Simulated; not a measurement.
# Magnetic state of CeNiAsO from several starts, part 2 of 3

Does CeNiAsO prefer parallel or opposed moments?

Plane-wave spin-polarised DFT; first run at PBE with U = 6 eV on Ce f; each input names its own settings.

So far. Step 2 (Run 1 (ferro ++++)): The run ends ferromagnetic, with moments up to 0.920 μB; some typed moments fell under 0.15 μB.

In doubt: a part-filled 4f shell, where there is one, can sit in one of many states, so energies may not be the lowest and differences between runs may mislead.

## (3) Order 2, typed as antiferro +−+−

Level of this step: PBE with U = 6 eV on Ce f; plane-wave spin-polarised DFT, collinear, default PAW files, self-consistent single point.

Opposed moments come next; the k mesh has the same density, so that energies compare.

The shells start from the occupation matrices of the lowest run so far, in the hope that the orders share one orbital state.

Input file input.yaml:

```yaml
crystal:
  lattice:
    - [4.014537, 0.0, 0.0]
    - [0.0, 4.014537, 0.0]
    - [0.0, 0.0, 7.90723]
  atoms:
    - { symbol: Ce, position: [0.0, 0.5, 0.845261], spin: 1.0 }
    - { symbol: Ce, position: [0.5, 0.0, 0.154739], spin: -1.0 }
    - { symbol: Ni, position: [0.0, 0.0, 0.5], spin: 1.0 }
    - { symbol: Ni, position: [0.5, 0.5, 0.5], spin: -1.0 }
    - { symbol: As, position: [0.0, 0.5, 0.351368] }
    - { symbol: As, position: [0.5, 0.0, 0.648632] }
    - { symbol: O, position: [0.0, 0.0, 0.0] }
    - { symbol: O, position: [0.5, 0.5, 0.0] }
magnetization:
  spin_polarized: true
kpoints:
  mp_grid: { grid: [10, 10, 6] }
hamiltonian:
  xc: pbe
  hubbard:
    occupation_matrices:
      a0_more:
        matrix:
          - [0.0093, 0.0, 0.0, -0.0005, 0.0, 0.0, 0.0]
          - [0.0, 0.0082, 0.0, 0.0, 0.0, -0.0003, 0.0]
          - [0.0, 0.0, 0.6352, 0.0, 0.0, 0.0, -0.4698]
          - [-0.0005, 0.0, 0.0, 0.0211, 0.0, 0.0, 0.0]
          - [0.0, 0.0, 0.0, 0.0, 0.0107, 0.0, 0.0]
          - [0.0, -0.0003, 0.0, 0.0, 0.0, 0.0111, 0.0]
          - [0.0, 0.0, -0.4698, 0.0, 0.0, 0.0, 0.3643]
      a0_less:
        matrix:
          - [0.0087, 0.0, 0.0, 0.0001, 0.0, 0.0, 0.0]
          - [0.0, 0.0074, 0.0, 0.0, 0.0, -0.0007, 0.0]
          - [0.0, 0.0, 0.007, 0.0, 0.0, 0.0, 0.001]
          - [0.0001, 0.0, 0.0, 0.019, 0.0, 0.0, 0.0]
          - [0.0, 0.0, 0.0, 0.0, 0.0101, 0.0, 0.0]
          - [0.0, -0.0007, 0.0, 0.0, 0.0, 0.0102, 0.0]
          - [0.0, 0.0, 0.001, 0.0, 0.0, 0.0, 0.0098]
      a1_more:
        matrix:
          - [0.0093, 0.0, 0.0, 0.0005, 0.0, 0.0, 0.0]
          - [0.0, 0.6352, 0.0, 0.0, 0.0, 0.4698, 0.0]
          - [0.0, 0.0, 0.0082, 0.0, 0.0, 0.0, 0.0003]
          - [0.0005, 0.0, 0.0, 0.0211, 0.0, 0.0, 0.0]
          - [0.0, 0.0, 0.0, 0.0, 0.0107, 0.0, 0.0]
          - [0.0, 0.4698, 0.0, 0.0, 0.0, 0.3643, 0.0]
          - [0.0, 0.0, 0.0003, 0.0, 0.0, 0.0, 0.0111]
      a1_less:
        matrix:
          - [0.0087, 0.0, 0.0, -0.0001, 0.0, 0.0, 0.0]
          - [0.0, 0.007, 0.0, 0.0, 0.0, -0.001, 0.0]
          - [0.0, 0.0, 0.0074, 0.0, 0.0, 0.0, 0.0007]
          - [-0.0001, 0.0, 0.0, 0.019, 0.0, 0.0, 0.0]
          - [0.0, 0.0, 0.0, 0.0, 0.0101, 0.0, 0.0]
          - [0.0, -0.001, 0.0, 0.0, 0.0, 0.0098, 0.0]
          - [0.0, 0.0, 0.0007, 0.0, 0.0, 0.0, 0.0102]
    sites:
      - { site: 0, l: f, u_eff: 6.0, starting_ns: [{ spin: up, occupation_matrix: a0_more }, { spin: down, occupation_matrix: a0_less }] }
      - { site: 1, l: f, u_eff: 6.0, starting_ns: [{ spin: up, occupation_matrix: a1_less }, { spin: down, occupation_matrix: a1_more }] }
scf:
  occupations: { method: fermi_dirac, width: 0.15 }
  lower_state_search: "off"
checkpoint:
  write: ground.run
  compress: false
  write_wavefunctions: false
  write_every: 100000
```

Run with:

```
$ dft run input.yaml --threads 4 --pin off --max-ram 8192MiB --backend cpu --events-out ev --progress --plain --runs-dir out
```

Numbers of over 12 decimals in the logs are rounded to 6 here.

The log of the run:

```text
Warning: crystal.symmetry: narrowed to the stabiliser of the occupation matrices — unitary ops 4 → 4, anti-unitary 4 → 0; lowered by the specified shells (site 0, l: f), (site 1, l: f); largest admitted image defect 8.9e-16, smallest excluded 6.3e-1 — at a splitting's scale: the group the occupation matrices' own texture admits
[...]
band count auto-derived: 70, from the close of a first SCF at 64 (N_el = 102.0; filled up to band 51; 64 by the electrons, moments and atoms)
[...]
Crystal: 8 atoms, lattice volume = 127.437 Å³
Basis set: ecut = 420 eV, 2467 PW (Γ)
Bands: 64, of which v1, the nominal top of the filled ones, is band 51 counted from 1 (50 counted from 0)
Symmetry: 4 space group operations
[...]
k-points: 144 of 600 (time reversal used)
[...]
Starting moments: Σ|m| = 4 μB on 4 of 8 sites
Starting magnetic order: antiferromagnet; an inversion exchanges its spin sublattices: spin-degenerate at every k-point
[...]
SCF iter   1: F=—  HF=-35697.315960 eV  |F-HF|=—  |Δ(HF+E_count)|=         —  Δρ=1.43e-1 (↑1.43e-1 ↓1.43e-1)  dr2=1.36e2  dr2_m=4.06e0  M=-0.002 μB ∫|m|=0.380 μB  β_m=0.30  ethr=3.10e-3  ⟨swp⟩=7.4  Hψ=83196  notcnv=0  defer=227
[...]
SCF iter   7: F=—  HF=-35685.379146 eV  |F-HF|=—  |Δ(HF+E_count)|=   2.49e-2  Δρ=1.47e-2 (↑9.76e-3 ↓1.47e-2)  dr2=1.46e-1  dr2_m=1.51e-1  M=-0.007 μB ∫|m|=2.290 μB  β_m=0.30  ethr=3.62e-4  ⟨swp⟩=7.5  Hψ=41456  notcnv=0  defer=461
[...]
spin-set hold released at iteration 7 (site moments contracting): the magnetisation degrees of freedom join the quasi-Newton model from the next iteration; the mixer history was flushed
SCF iter   8: F=—  HF=-35685.418188 eV  |F-HF|=—  |Δ(HF+E_count)|=   3.90e-2  Δρ=1.32e-2 (↑1.32e-2 ↓6.24e-3)  dr2=1.42e-1  dr2_m=9.34e-2  M=0.005 μB ∫|m|=2.266 μB  β_m=0.49  ethr=1.43e-4  ⟨swp⟩=2.7  Hψ=30110  notcnv=0  defer=360
[...]
SCF iter  24: F=-35685.448800 eV  HF=-35685.448800 eV  |F-HF|=5.62e-8  |Δ(HF+E_count)|=   1.56e-8  Δρ=4.50e-6 (↑4.50e-6 ↓3.28e-6)  dr2=5.99e-8  dr2_m=1.73e-9  M=-0.000 μB ∫|m|=2.126 μB  ethr=9.80e-11  ⟨swp⟩=4.5  Hψ=47742  notcnv=0
SCF 1, on 64 bands, converged in 24 iterations: F = -35685.448800 eV; the run's SCF on all bands comes behind
[...]
The result of the SCF on 64 bands, without forces or a stress, told ahead of the SCF on all bands, whose result is the run's:
SCF converged after 24 iterations
Magnetization: -0.0000 μB (51.0000 up, 51.0000 down)
Absolute magnetization: 2.0933 μB (∫|ρ↑−ρ↓|, with the PAW one-centre terms)
[...]
Per-site moments (μB) at R_I (Å): [(0.919727, 0.969701), (-0.919728, 0.969701), (3.1619541598943446e-6, 0.959484), (-1.9603925506431918e-5, 0.959484), (0.00252974, 0.959484), (-0.00253068, 0.959484), (-2.809462292724636e-7, 0.969701), (1.0793883047912107e-7, 0.969701)]
Free energy (F): -35685.448800 eV
[...]
Internal energy: -35685.196224 eV  (E = F + TS)
E sigma→0 (E₀):  -35685.322512 eV
Entropy (-TS):   -0.252577 eV (-31.572 meV/atom)
Fermi energy:    14.401758 eV
[...]
--- Specified on-site occupations, and those of the state reported ---
  electrons in the specified blocks: 2.2642 specified, 2.2644 found
  site 1 (l=f) ↓: largest change of an orbital's occupation 0.0003; electrons 1.0599 specified, 1.0597 found; spectral distance 0.0003
  site 0 (l=f) ↑: largest change of an orbital's occupation 0.0003; electrons 1.0599 specified, 1.0597 found; spectral distance 0.0003
[...]
--- Band table (eV; the first three rows and the last of 288) ---
  k-point 0 ↑: bands = [... 47 lower, 13.1271, 13.1836, 13.3676, 15.6972, 16.0514, 16.1499, 16.1501, 17.0491, ... 9 higher]
  k-point 1 ↑: bands = [... 47 lower, 13.1709, 13.2401, 13.3676, 15.5944, 16.0553, 16.1141, 16.1173, 17.0045, ... 9 higher]
  k-point 2 ↑: bands = [... 47 lower, 13.2967, 13.3302, 13.3676, 15.3774, 16.0430, 16.0521, 16.0661, 16.8730, ... 9 higher]
  k-point 143 ↓: bands = [... 47 lower, 12.6409, 12.6453, 12.7789, 12.8638, 13.5977, 13.6028, 18.4444, 18.4518, ... 9 higher]
Bands: 70, of which v1, the nominal top of the filled ones, is band 51 counted from 1 (50 counted from 0)
[...]
iter 1 solved again at ethr=1.84e-7 eV; its pass at ethr=3.10e-3 eV (dr2=1.87e-4 eV) is discarded
SCF iter   1: F=—  HF=-35685.448801 eV  |F-HF|=—  |Δ(HF+E_count)|=         —  Δρ=4.58e-6 (↑4.58e-6 ↓3.31e-6)  dr2=6.20e-8  dr2_m=1.75e-9  M=-0.000 μB ∫|m|=2.126 μB  β_m=0.30  ethr=1.84e-7  ⟨swp⟩=4.2  Hψ=130413  notcnv=0
eigensolver tolerance schedule: the retry pair's looser diagonalisation over-reported the residual by 3017.97 of it (diagonalisation noise at 0.22 of the residual, at the tolerance the schedule requests for it); recorded, not acted on — ethr = c·dr2/N_el stays at c = 1.0e-1
[...]
SCF iter   2: F=-35685.448800 eV  HF=-35685.448800 eV  |F-HF|=7.47e-8  |Δ(HF+E_count)|=   4.59e-7  Δρ=5.28e-6 (↑3.61e-6 ↓5.28e-6)  dr2=7.52e-8  dr2_m=1.23e-9  M=-0.000 μB ∫|m|=2.126 μB  ethr=6.08e-11  ⟨swp⟩=9.2  Hψ=96339  notcnv=0
SCF 2 converged in 2 iterations: F = -35685.448800 eV  dr2 = 7.52e-8
SCF converged after 26 iterations (24 of them on 64 bands)
Magnetization: -0.0000 μB (51.0000 up, 51.0000 down)
Absolute magnetization: 2.0933 μB (∫|ρ↑−ρ↓|, with the PAW one-centre terms)
[...]
Per-site moments (μB) at R_I (Å): [(0.919727, 0.969701), (-0.919727, 0.969701), (2.598718178589352e-6, 0.959484), (-1.646533053752168e-5, 0.959484), (0.00252981, 0.959484), (-0.00253062, 0.959484), (-2.238775426917045e-7, 0.969701), (8.95770562704247e-8, 0.969701)]
Free energy (F): -35685.448800 eV
[...]
Internal energy: -35685.196225 eV  (E = F + TS)
E sigma→0 (E₀):  -35685.322513 eV
Entropy (-TS):   -0.252575 eV (-31.572 meV/atom)
Fermi energy:    14.401744 eV
[...]
--- Specified on-site occupations, and those of the state reported ---
  electrons in the specified blocks: 2.2642 specified, 2.2644 found
[...]
--- Band table (eV; the first three rows and the last of 288) ---
  k-point 0 ↑: bands = [... 47 lower, 13.1271, 13.1836, 13.3676, 15.6972, 16.0514, 16.1499, 16.1501, 17.0491, ... 15 higher]
  k-point 1 ↑: bands = [... 47 lower, 13.1709, 13.2401, 13.3676, 15.5944, 16.0553, 16.1141, 16.1173, 17.0045, ... 15 higher]
  k-point 2 ↑: bands = [... 47 lower, 13.2966, 13.3302, 13.3676, 15.3774, 16.0430, 16.0520, 16.0661, 16.8730, ... 15 higher]
  k-point 143 ↓: bands = [... 47 lower, 12.6408, 12.6453, 12.7790, 12.8638, 13.5977, 13.6028, 18.4444, 18.4518, ... 15 higher]
Occupation matrices written to <dir>
```

The job ended after 4 min (4 threads of Arm Neoverse V2, shared host; peak memory 2.3 GiB; 16 min of CPU time).

Site moment by atom:

| atom | site moment (μB) |
| --- | --- |
| Ce1 | 0.920 |
| Ce2 | -0.920 |
| Ni3 | 0.000 |
| Ni4 | 0.000 |
| As5 | 0.003 |
| As6 | -0.003 |
| O7 | 0.000 |
| O8 | 0.000 |

The run ends antiferromagnetic, with moments up to 0.920 μB; some typed moments fell under 0.15 μB.

## (4) Run 3 (antiferro q=(1/2,1/2,0) +−+−+−+−)

Wavevectors q are in fractions of the reciprocal vectors of the first cell as typed.

The shells start from the occupation matrices of the lowest run so far, in the hope that the orders share one orbital state.

The cell is doubled to 16 atoms to hold this order.

Input file input.yaml:

```yaml
crystal:
  lattice:
    - [8.029074, 0.0, 0.0]
    - [4.014537, 4.014537, 0.0]
    - [0.0, 0.0, 7.90723]
  atoms:
    - { symbol: Ce, position: [0.75, 0.5, 0.845261], spin: 1.0 }
    - { symbol: Ce, position: [0.25, 0.5, 0.845261], spin: -1.0 }
    - { symbol: Ce, position: [0.25, 0.0, 0.154739], spin: 1.0 }
    - { symbol: Ce, position: [0.75, 0.0, 0.154739], spin: -1.0 }
    - { symbol: Ni, position: [0.0, 0.0, 0.5], spin: 1.0 }
    - { symbol: Ni, position: [0.5, 0.0, 0.5], spin: -1.0 }
    - { symbol: Ni, position: [0.0, 0.5, 0.5], spin: 1.0 }
    - { symbol: Ni, position: [0.5, 0.5, 0.5], spin: -1.0 }
    - { symbol: As, position: [0.75, 0.5, 0.351368] }
    - { symbol: As, position: [0.25, 0.5, 0.351368] }
    - { symbol: As, position: [0.25, 0.0, 0.648632] }
    - { symbol: As, position: [0.75, 0.0, 0.648632] }
    - { symbol: O, position: [0.0, 0.0, 0.0] }
    - { symbol: O, position: [0.5, 0.0, 0.0] }
    - { symbol: O, position: [0.0, 0.5, 0.0] }
    - { symbol: O, position: [0.5, 0.5, 0.0] }
magnetization:
  spin_polarized: true
kpoints:
  mp_grid: { grid: [5, 10, 6] }
hamiltonian:
  xc: pbe
  hubbard:
    occupation_matrices:
      a0_more:
        matrix:
          - [0.0093, 0.0, 0.0, -0.0004, 0.0, 0.0, 0.0]
          - [0.0, 0.0082, 0.0, 0.0, 0.0, -0.0003, 0.0]
          - [0.0, 0.0, 0.6355, 0.0, 0.0, 0.0, -0.4696]
          - [-0.0004, 0.0, 0.0, 0.021, 0.0, 0.0, 0.0]
          - [0.0, 0.0, 0.0, 0.0, 0.0107, 0.0, 0.0]
          - [0.0, -0.0003, 0.0, 0.0, 0.0, 0.0109, 0.0]
          - [0.0, 0.0, -0.4696, 0.0, 0.0, 0.0, 0.3641]
      a0_less:
        matrix:
          - [0.0087, 0.0, 0.0, 0.0, 0.0, 0.0, 0.0]
          - [0.0, 0.0074, 0.0, 0.0, 0.0, -0.0007, 0.0]
          - [0.0, 0.0, 0.007, 0.0, 0.0, 0.0, 0.001]
          - [0.0, 0.0, 0.0, 0.0191, 0.0, 0.0, 0.0]
          - [0.0, 0.0, 0.0, 0.0, 0.0101, 0.0, 0.0]
          - [0.0, -0.0007, 0.0, 0.0, 0.0, 0.0103, 0.0]
          - [0.0, 0.0, 0.001, 0.0, 0.0, 0.0, 0.0098]
      a1_more:
        matrix:
          - [0.0093, 0.0, 0.0, 0.0004, 0.0, 0.0, 0.0]
          - [0.0, 0.6355, 0.0, 0.0, 0.0, 0.4696, 0.0]
          - [0.0, 0.0, 0.0082, 0.0, 0.0, 0.0, 0.0003]
          - [0.0004, 0.0, 0.0, 0.021, 0.0, 0.0, 0.0]
          - [0.0, 0.0, 0.0, 0.0, 0.0107, 0.0, 0.0]
          - [0.0, 0.4696, 0.0, 0.0, 0.0, 0.3641, 0.0]
          - [0.0, 0.0, 0.0003, 0.0, 0.0, 0.0, 0.0109]
      a1_less:
        matrix:
          - [0.0087, 0.0, 0.0, 0.0, 0.0, 0.0, 0.0]
          - [0.0, 0.007, 0.0, 0.0, 0.0, -0.001, 0.0]
          - [0.0, 0.0, 0.0074, 0.0, 0.0, 0.0, 0.0007]
          - [0.0, 0.0, 0.0, 0.0191, 0.0, 0.0, 0.0]
          - [0.0, 0.0, 0.0, 0.0, 0.0101, 0.0, 0.0]
          - [0.0, -0.001, 0.0, 0.0, 0.0, 0.0098, 0.0]
          - [0.0, 0.0, 0.0007, 0.0, 0.0, 0.0, 0.0103]
    sites:
      - { site: 0, l: f, u_eff: 6.0, starting_ns: [{ spin: up, occupation_matrix: a0_more }, { spin: down, occupation_matrix: a0_less }] }
      - { site: 1, l: f, u_eff: 6.0, starting_ns: [{ spin: up, occupation_matrix: a0_less }, { spin: down, occupation_matrix: a0_more }] }
      - { site: 2, l: f, u_eff: 6.0, starting_ns: [{ spin: up, occupation_matrix: a1_more }, { spin: down, occupation_matrix: a1_less }] }
      - { site: 3, l: f, u_eff: 6.0, starting_ns: [{ spin: up, occupation_matrix: a1_less }, { spin: down, occupation_matrix: a1_more }] }
scf:
  occupations: { method: fermi_dirac, width: 0.15 }
  lower_state_search: "off"
checkpoint:
  write: ground.run
  compress: false
  write_wavefunctions: false
  write_every: 100000
```

The log of the run:

```text
Warning: crystal.symmetry: narrowed to the stabiliser of the occupation matrices — unitary ops 4 → 2, anti-unitary 4 → 2; lowered by the specified shells (site 0, l: f), (site 1, l: f), (site 2, l: f), (site 3, l: f); largest admitted image defect 8.9e-16, smallest excluded 6.3e-1 — at a splitting's scale: the group the occupation matrices' own texture admits
[...]
SCF iter  21: F=—  HF=-71370.898673 eV  |F-HF|=—  |Δ(HF+E_count)|=   1.49e-6  Δρ=9.29e-6 (↑9.29e-6 ↓9.29e-6)  dr2=5.44e-7  dr2_m=3.84e-8  M=0.000 μB ∫|m|=4.248 μB  β_m=0.81  ethr=1.79e-9  ⟨swp⟩=2.2  Hψ=21672  notcnv=0  defer=380
SCF iter  22: F=—  HF=-71370.898675 eV  |F-HF|=—  |Δ(HF+E_count)|=   1.88e-6  Δρ=1.09e-5 (↑1.09e-5 ↓1.09e-5)  dr2=1.08e-6  dr2_m=3.83e-8  M=0.000 μB ∫|m|=4.248 μB  β_m=0.75  ethr=2.67e-10  ⟨swp⟩=3.4  Hψ=25426  notcnv=0  defer=380
SCF iter  23: F=—  HF=-71370.898675 eV  |F-HF|=—  |Δ(HF+E_count)|=   3.61e-7  Δρ=9.91e-6 (↑9.91e-6 ↓9.91e-6)  dr2=7.72e-7  dr2_m=4.71e-9  M=0.000 μB ∫|m|=4.248 μB  β_m=0.68  ethr=2.67e-10  ⟨swp⟩=3.0  Hψ=23494  notcnv=0  defer=380
```

It took 4.3 min on 4 threads; peak memory 4.6 GiB.

Residual by cycle:

cycle, log10 residual and a bar from the least value:
```
        1        2.4 ##############################
        3        1.5 ###########################
        5        0.3 #######################
        7       -0.3 ####################
        9        0.0 ######################
       11       -1.4 #################
       13       -2.0 ###############
       15       -2.5 #############
       17       -4.6 ######
       19       -5.4 ###
       21       -6.3 
       23       -6.1 #
```

The run was cut off at its time limit.

After 23 cycles the residual stands at 7.7e-7.

## (5) Start 4: antiferro q=(0,0,1/2) +−+−−+−+

A self-consistent run from these starting moments shows which magnetic state they lead to.

To compare like with like, the orbital state of the lowest run so far is carried over.

This order needs a doubled cell of 16 atoms.

input.yaml, the sections that differ from step 4:

```yaml
crystal:
  lattice:
    - [4.014537, 0.0, 0.0]
    - [0.0, 4.014537, 0.0]
    - [0.0, 0.0, 15.81446]
  atoms:
    - { symbol: Ce, position: [0.0, 0.5, 0.4226305], spin: 1.0 }
    - { symbol: Ce, position: [0.0, 0.5, 0.9226305], spin: -1.0 }
    - { symbol: Ce, position: [0.5, 0.0, 0.0773695], spin: 1.0 }
    - { symbol: Ce, position: [0.5, 0.0, 0.5773695], spin: -1.0 }
    - { symbol: Ni, position: [0.0, 0.0, 0.25], spin: -1.0 }
    - { symbol: Ni, position: [0.0, 0.0, 0.75], spin: 1.0 }
    - { symbol: Ni, position: [0.5, 0.5, 0.25], spin: -1.0 }
    - { symbol: Ni, position: [0.5, 0.5, 0.75], spin: 1.0 }
    - { symbol: As, position: [0.0, 0.5, 0.175684] }
    - { symbol: As, position: [0.0, 0.5, 0.675684] }
    - { symbol: As, position: [0.5, 0.0, 0.324316] }
    - { symbol: As, position: [0.5, 0.0, 0.824316] }
    - { symbol: O, position: [0.0, 0.0, 0.0] }
    - { symbol: O, position: [0.0, 0.0, 0.5] }
    - { symbol: O, position: [0.5, 0.5, 0.0] }
    - { symbol: O, position: [0.5, 0.5, 0.5] }
kpoints:
  mp_grid: { grid: [10, 10, 3] }
# magnetization, hamiltonian, scf, checkpoint: as in step 4
```

The log of the run:

```text
[...]
Crystal: 16 atoms, lattice volume = 254.874 Å³
Basis set: ecut = 420 eV, 4973 PW (Γ)
Bands: 128, of which v1, the nominal top of the filled ones, is band 102 counted from 1 (101 counted from 0)
Symmetry: 8 space group operations
k-points: 42 of 300 (time reversal used)
[...]
Starting moments: Σ|m| = 8 μB on 8 of 16 sites
[...]
k-point 1 ↑: bands = [... 98 lower, 13.3671, 13.3681, 15.3756, 15.5962, 16.0473, 16.0473, 16.0548, 16.0667, ... 32 higher]
  k-point 2 ↑: bands = [... 98 lower, 13.5439, 13.6052, 15.3468, 15.4188, 15.6511, 15.6876, 15.8896, 16.0254, ... 32 higher]
  k-point 41 ↓: bands = [... 98 lower, 12.7666, 12.7845, 12.7900, 12.8835, 13.5980, 13.5993, 13.6019, 13.6062, ... 32 higher]
Occupation matrices written to <dir>
[key lines of the parts left out:]
SCF converged after 28 iterations (26 of them on 128 bands)
Magnetization: 0.0000 μB (102.0000 up, 102.0000 down)
Free energy (F): -71370.897310 eV
Fermi energy:    14.401787 eV
```

Elapsed: 3.1 min, on 4 threads; peak memory 2.6 GiB; 12 min of CPU time.

The run ends antiferromagnetic, with moments up to 0.920 μB; some typed moments fell under 0.15 μB.

(Part 2 of 3 ends here.)

[Logs and program files are shortened in this print: banners, set-up blocks, solver, clock and traceback lines can be left out without a mark of their own.]

[Logs are printed without paths, hosts, clocks, repeated set-up lines and the standing remarks that a program may print on its own settings, such as how far it seeks lower states.]

[Hosts, paths, dates, database ids (printed as entryN), source tags and the programs' standing remarks are cut or masked in the printed files.]

[Where a cell is said to come from a database of computed structures, the database is the Materials Project.]
